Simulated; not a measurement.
Records of electronic-structure calculations.

```xyz
4
Lattice="3.951 0.000 0.000 0.528 3.915 0.000 0.000 0.000 17.736" Properties=species:S:1:pos:R:3 subject="Angle-resolved view of monolayer SnO, strain +4 %" method="DFT, PBEsol, plane-wave PAW, scalar-relativistic; PAW set soft_1" program="unnamed code" settings_of_one_run="cutoff 420 eV, 8×8×1 k-mesh, Fermi-Dirac occupations, smearing width 0.02 eV, photon energies (21.2, 150, 1486.7, 8047.8, 9251.7) eV, gaussian fwhm 0.15 eV, lorentzian fwhm at zero 0.2 eV, lorentzian slope 0.08 eV per eV, sample temperature 77 K, light linear, analyser angle 54.7 deg from the beam (unpolarised) or the polarisation (linear), emission gaussian fwhm 0.3 eV, emission angle 30 deg from the normal, DOS method Gaussian, spectral half width 0.2 eV, supercell matrix ([1, 0, 0], [0, 1, 0], [0, 0, 1]), paw, PAW set soft 1" cost="2 runs, 24 s in all on 4 threads of Arm Neoverse V1, shared host (the runs of this entry)" notes="The program’s warnings: xc potential rough in thin density. At 1486.7 eV the valence spectrum has its highest listed peaks within 13 eV at 0.2 eV (Sn 5s), 0.6 eV (Sn 5s), 1.1 eV (mixed, Sn 5s leading), 4.3 eV (mixed, Sn 5p leading) and 6.7 eV (Sn 5s), and the deeper Sn 4d line at 20.3 eV is higher still (without the spin–orbit splitting that a measurement shows). Spin–orbit coupling is left out, which matters for the heavy atoms here. The affinity uses the Kohn–Sham gap, which is too small, so the true affinity is lower and the true ionisation potential usually higher." ionisation_potential="5.16 eV" electron_affinity_kohn_sham="2.80 eV"
Sn    0.065    0.057   10.001
O     4.280    2.014    8.885
O     2.568    3.972    8.885
Sn    2.310    2.019    7.767
```

[Logs are printed without paths, hosts, clocks, repeated set-up lines and the standing remarks that a program may print on its own settings, such as how far it seeks lower states.]

[Hosts, paths, dates, database ids (printed as entryN), source tags and the programs' standing remarks are cut or masked in the printed files.]

[Maps of the electrostatic potential energy from the program leave out the sawtooth potential of an applied field or a dipole correction, so their vacuum need not be flat; work functions include it.]
